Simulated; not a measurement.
# Charge state 0 of Lu_Sr-I_O in SrO (Fm-3m), part 2 of 2

How does the lattice of SrO (Fm-3m) respond to Lu_Sr-I_O at charge 0, and which states lie at the filling edge? The model is a cell of 54 host atoms with 1 Sr and 1 O taken out and 1 Lu and 1 I put in.

Plane-wave PAW DFT, r2SCAN; relaxation and single points of a defect supercell.

So far: Starting point; Geometry, r2SCAN.

### 3. Levels and charges at this geometry

Level of this step: plane-wave PAW DFT, r2SCAN; single point of a neutral defect supercell on the structure relaxed with r2SCAN; PAW set soft_1.

The relaxed structure is kept and the sampling changed to a 2×2×2 shifted mesh. This run also reports how far each state near the gap is spread.

The sampling is now a 2×2×2 shifted mesh.

The input, q0.point/input.yaml:

```yaml
crystal:
  checkpoint: "../q0.relax.run"
  host: checkpoint
basis:
  ecutwfc: 500
  xc_grid: 2
hamiltonian:
  xc: r2scan
  pseudopotentials: { kind: paw, paw: { folder: soft_1 } }
kpoints:
  mp_grid: { grid: [2, 2, 2], shift: [0.5, 0.5, 0.5] }
scf:
  occupations: { method: fermi_dirac, width: 0.01 }
  max_iter: 60
output:
  forces: true
  eigenvalues: true
  charged_corrections:
    epsilon: 3.86
    static_epsilon: 21.43
    defect_position: [0.416667, 0.583333, 0.583333]
  eigenstates: { localisation: true }
  populations: true
  band_densities: [{ bands: [v1, v1] }, { bands: [c1, c1] }]
  write_density: true
  write_potential: true
  volumetric_format: npy
checkpoint:
  read: "../q0.relax.run"
  write: "../q0.point.run"
  compress: false
  write_wavefunctions: false
  write_every: 100000
```

The run is started by

```sh
$ dft run input.yaml --threads 4 --pin off --max-ram 15073MiB --backend cpu --events-out ev --progress --plain --runs-dir out
```

Numbers of over 12 decimals in the logs are rounded to 6 here.

What it wrote:

```text
[...]
crystal.checkpoint: the structure is that of <dir>, a `relax` run, at its step 12: its result, under r2scan at a charge of 0 e; 54 atoms read, 0 with a starting moment; crystal.structure_sha256 for this input is
Lu: projections on atomic orbitals take those of the free atom [Kr 4d10] 4f14 5s2 5p6 5d1 6s2, of charge +0.00 (hamiltonian.pseudopotentials.projection_atoms); the dataset's partial waves leave at most 4.6e-5 of an orbital's norm unspanned inside its sphere
[...]
Crystal: 54 atoms, lattice volume = 927.516 Å³
Basis set: ecut = 500 eV, 23505 PW (Γ), exchange–correlation on 160×160×160 points (8 copies of the dense FFT grid, shifted against one another)
Bands: 283, of which v1, the nominal top of the filled ones, is band 229 counted from 1 (228 counted from 0)
Symmetry: 1 space group operations
[...]
k-points: 4 of 8 (time reversal used)
[...]
Stability of the state it starts from, as read at its close in the unpolarized treatment: not read negative (Ritz values of 1 − χ₀K, real part plus size of imaginary part, from 1.1 to 1.1, by its mixing steps under no symmetry)
[...]
SCF iter   8: F=-129574.447193 eV  HF=-129574.447193 eV  |F-HF|=5.65e-9  |Δ(HF+E_count)|=   6.36e-9  Δρ=2.27e-6  dr2=3.46e-8  dr2_τ=5.65e-9  ethr=2.18e-11  ⟨swp⟩=16.0  Hψ=10697  notcnv=0
SCF 1 converged in 8 iterations: F = -129574.447193 eV  dr2 = 3.46e-8
[...]
SCF converged after 8 iterations
Free energy (F): -129574.447193 eV
[...]
Internal energy: -129574.445284 eV  (E = F + TS)
E sigma→0 (E₀):  -129574.446238 eV
Entropy (-TS):   -0.001909 eV (-0.035 meV/atom)
Fermi energy:    12.085056 eV
[...]
--- Forces (eV/Å), atoms counted from 1 ---
  atom   1  Sr    -0.01293763    -0.01363199    -0.02613841
  atom   2  O     -0.01742026    -0.01011568     0.00497174
  [... 8 atoms left out ...]
  atom  11  Sr     0.00372424    -0.08602598     0.11344353
  [... 3 atoms left out ...]
  atom  15  Sr    -0.01307811     0.10496820    -0.06564931
  [... 11 atoms left out ...]
  atom  27  Lu    -0.07421815     0.00334033    -0.01540767
  [... 1 atom left out ...]
  atom  29  Sr    -0.00291339    -0.09404026     0.11494182
  atom  30  O      0.02042844     0.08785548    -0.04053152
  [... 2 atoms left out ...]
  atom  33  Sr     0.00562894     0.09576937    -0.09798446
  atom  34  O      0.01280905    -0.03531801     0.09033632
  [... 1 atom left out ...]
  atom  36  I      0.01273909    -0.00426212    -0.00792704
  [... 11 atoms left out ...]
  atom  48  O      0.02967336     0.03674415    -0.06699181
  [... 3 atoms left out ...]
  atom  52  O      0.02016034    -0.06785231     0.04704597
  [... 2 atoms left out ...]
  max |Σ_I F_I| component: 1.03e-2 eV/Å
--- Band table (eV) ---
[...]
[... further k-points left out ...]
--- Löwdin populations: 54 sites ---
  site symbol       q [e]
     0     Sr      8.3273
     1      O      7.3703
  [... 8 atoms left out ...]
    10     Sr      8.3232
  [... 3 atoms left out ...]
    14     Sr      8.3232
  [... 11 atoms left out ...]
    26     Lu     24.3964
  [... 1 atom left out ...]
    28     Sr      8.3236
    29      O      7.1912
  [... 2 atoms left out ...]
    32     Sr      8.3237
    33      O      7.1904
  [... 1 atom left out ...]
    35      I     17.3741
  [... 11 atoms left out ...]
    47      O      7.1911
  [... 3 atoms left out ...]
    51      O      7.1899
  [... 2 atoms left out ...]
  spilling = 0.020106 (of n_electrons = 458.000000)
--- Band densities, each state counted as filled ---
  window                                       electrons  max residual (eV)  cut levels
  bands: [v1, v1]                               2.000000             3.4e-9           0
  bands: [c1, c1]                               2.000000             9.6e-5           0
```

The job ended after 2.1 min (4 threads of Arm Neoverse V2, shared host; peak memory 6.1 GiB; 8.3 min of CPU time).

The column dr2 measures how far the density is from self-consistency, as an energy; F and HF (Harris–Foulkes) agree once it is small.

Under r2SCAN at a 2×2×2 shifted mesh the largest force component on this structure is 0.11 eV/Å, so it isn't at rest in these settings.

States next to the filling edge at the first k-point, on the run's own zero (eigenstates.tsv). The participation number counts the atoms that a state is spread over, of 54; bands count from 0.

| spin | band | energy (eV) | occupation | participation | largest share on | share |
| --- | --- | --- | --- | --- | --- | --- |
| both | 223 | 7.867 | 2.00 | 19.4 | O50 | 0.10 |
| both | 224 | 7.873 | 2.00 | 12.6 | O10 | 0.15 |
| both | 225 | 7.896 | 2.00 | 11.3 | O28 | 0.14 |
| both | 226 | 7.952 | 2.00 | 13.6 | O10 | 0.13 |
| both | 227 | 7.970 | 2.00 | 17.1 | O10 | 0.10 |
| both | 228 | 12.055 | 1.91 | 47.4 | Sr33 | 0.03 |
| both | 229 | 12.115 | 0.10 | 47.1 | Sr13 | 0.03 |
| both | 230 | 12.221 | 0.00 | 44.1 | I36 | 0.05 |
| both | 231 | 12.526 | 0.00 | 46.6 | Sr29 | 0.04 |
| both | 232 | 12.537 | 0.00 | 45.6 | I36 | 0.04 |
| both | 233 | 12.787 | 0.00 | 50.6 | Sr49 | 0.03 |

Under r2SCAN at the first k-point of a 2×2×2 shifted mesh, the highest filled state is spread over 47 of 54 atoms, and the lowest empty one, 0.06 eV above it, is spread over 47 of 54 atoms.

Löwdin populations of the atoms near the centre, and their excess over far atoms of the same element, which can also hold differences between inequivalent host sites (the log counts sites from 0):

| atom | distance from the centre (Å) | electrons | excess |
| --- | --- | --- | --- |
| I36 | 1.23 | 17.374 | - |
| Lu27 | 1.60 | 24.396 | - |
| O52 | 2.68 | 7.190 | -0.182 |
| O48 | 2.69 | 7.191 | -0.180 |
| O30 | 2.69 | 7.191 | -0.180 |
| O34 | 2.69 | 7.190 | -0.181 |
| Sr29 | 3.18 | 8.324 | -0.004 |
| Sr11 | 3.18 | 8.323 | -0.004 |

Smooth density of the highest filled band in the ac plane at fractional y = 0.583, through the centre.

Ten even steps from '_' (0.17 × 1e-3 Å⁻³) to '@' (7.82 × 1e-3 Å⁻³), each cell a mean:
```
..____..::--======::..______..::======::..______..::--====--::
::____..--==++****++==::..__..::==++++==--::____..::====++++==
==--::--==++****##****++==--::--==++++++++==--____--==++++++++
--==++####**++********++++**##**============++==::--++====----
....::++**==::::--====--::::++**==::....::::::::------::::....
______..--::..____..::..____..----..____________..::::________
________..::::..____......__..::::..______________::--::______
__________..::::::::::....::::::::::..____________..::::::..__
__________..::::----::....::------::::..__________..::::::....
..________....::::----..____::------::....________..::::::::..
::..____........::::::::..__..::--::::::......____..::::::::::
::::--==++--::........::--========::........::==++==::::::::::
......==##**::..______..::**@@@@**::..______..--**##==........
________--==::____________..++##++..____________..----________
________..----..______________::::..____________..::--::..____
______..::--====::......______..::::..________....--====--..__
..____..::--++++==--::..______..------::______..::--==++++--::
::..____::--==++++++==::..____..--------::..____::==++++++++==
==--..__::======++++++++--__..::----------::::__..==++++++++==
--====----====------==++++==--==----::::::::------==**++==----
....::--====::........::::--====--............::==++==::::....
________::::..______________..::..________________::::________
________..::::..______________::::..______________..::..______
________..------..__________..::----::..__________..::--::....
```
Columns run along a (10.9 Å), rows up along c (10.9 Å).

Smooth density of the lowest empty band in the ac plane at fractional y = 0.583, through the centre.

Ten steps, logarithmic in the rise over the least value, from '0' (0.09 × 1e-3 Å⁻³) to '9' (8.42 × 1e-3 Å⁻³), each cell a mean:
```
5224678887643356676653235678887
6435778888775356777765414688888
7777888899887777777777644788888
7799988888888889877777776788887
5589986678876678865556666667666
4347885246663367862244324775344
4433566556665567774123214787533
4442245567766788876423334688765
5322234566665688876532234678876
6410234456664367776543014678887
7654444456666456776544334677888
7777875445677777765444577777777
6667986323567899864322468876666
5424787302444689863343236885345
4334688643444257863356535787643
4445678765554356776446655688765
5445677776654356787644555678876
7523567777764146777765435678888
8753567777776446777776644788888
7777776666677777777666765788887
6667886444455788755555556677766
5423776223442478731233214764345
4202576533554246652001224787543
3113577765444445665421335688765
```
Columns run along a (10.9 Å), rows up along c (10.9 Å).

Valence density in the ac plane at fractional y = 0.583, through the centre. It is the smooth field of the valence electrons, not physical close to the nuclei.

Ten even steps from '_' (0.0 e/Å³) to '@' (1.9 e/Å³), each cell a mean:
```
..::....______________..::..______________..::....____________
____..____________________..________________....______________
__......__________________......____________..::::..__________
__..::--::..______________::----..__________..==**++::________
____::----::..__........__..::--::..________..--**%%++::______
................::------::..........__..........--++++::......
==--..________..::==**##==::..________..--==::..........__..::
--==--..________..--**@@##--::__________::====::..__________..
..::::..__________..::==++--::..__________..::....____________
____..______________....::::....______________..______________
____..::..______________......______________..::::..__________
____::++++--..____________......____________..==++==::________
____::++##**--..____..____..----..____..____..--####++..______
......::==++--....::----::..::----..::----::....--++==::......
----..__........__::**@@##--........::==@@%%--..__......__..::
--==::..__________..--%%@@==..______..::**@@**::____________..
..::::..____________..::----..__________..----::______________
____..__________________....________________....______________
____..::..______________..::::..____________..::::..__________
__..--++++--..__________::++**==..__________..==**++::________
____::++%%**--..________..==%%##==..________..--##%%++::______
......::==++--............::==++==::............--++++::......
==--............__..----::..........__..--==::......::......::
--==::..__________..::==--..____________::====::..__________..
```
Columns run along a (10.9 Å), rows up along c (10.9 Å).

From the caveats of place-levels on the r2SCAN run of this state at a 2×2×2 shifted mesh, each cut to its opening words:

- charge 0: its alignment with the host at atomic sites is doubtful: the cell is too small to show whether the defect's potential has decayed: take a larger one
- charge 0: the far atoms show a dipole or second moment of the defect's charge, for which the correction takes or leaves out 4.1 eV: further moments aren't read, and the [...]

### 4. What came out

```yaml
charge: 0
total_moment: none, the run has no spin polarisation
energy_gained_in_the_first_finished_relaxation_of_this_state_as_set_up: 6.06 eV, from the randomly displaced start
largest_displacement_from_the_ideal_sites: 0.32 Å
atoms_nearest_to_the_centre: I 1.23, Lu 1.60, O 2.68, O 2.69, O 2.69, O 2.69 Å
highest_filled_state_at_the_first_k_point: spread over 47 of 54 atoms
lowest_empty_state_at_the_first_k_point: 0.06 eV above it, spread over 47 of 54 atoms
```

At charge 0 the cell relaxes by 6.06 eV from its start (a figure that depends in part on that start) in its first finished relaxation; after the last one (r2SCAN) atoms stand up to 0.32 Å from the ideal sites; at the first k-point the highest filled state is spread over 47 of 54 atoms and the lowest empty one lies 0.06 eV above it. place-levels (r2SCAN) holds charge 0 at 0 μB (lowest) and 2 μB (0.34 eV over the lowest), and puts (+1/0) at 3.81 eV (no change of the lowest state) and (0/−1) at 3.80 eV (with band filling) (no change of the lowest state) above the valence top, with a gap of 3.80 eV. The energy fell by 6.062 eV from the randomly displaced start; against the sites as typed, Sr11 ends farthest off, by 0.32 Å, once the mean shift is taken out. Limits: r2SCAN makes the gap too small and tends to spread out bound carriers; spin–orbit coupling, which can matter with heavy atoms, is left out; force components of up to 0.11 eV/Å remain in a run at the final settings.

[Logs are printed without paths, hosts, clocks, repeated set-up lines and the standing remarks that a program may print on its own settings, such as how far it seeks lower states.]

[Hosts, paths, dates, database ids (printed as entryN), source tags and the programs' standing remarks are cut or masked in the printed files.]

[A defect's name tells the site on which it was built; relaxed atoms can leave that site.]

[For some hosts the program warned that the k-mesh of the response run may be too coarse for force constants and the static dielectric constant; such warnings are not shown here.]
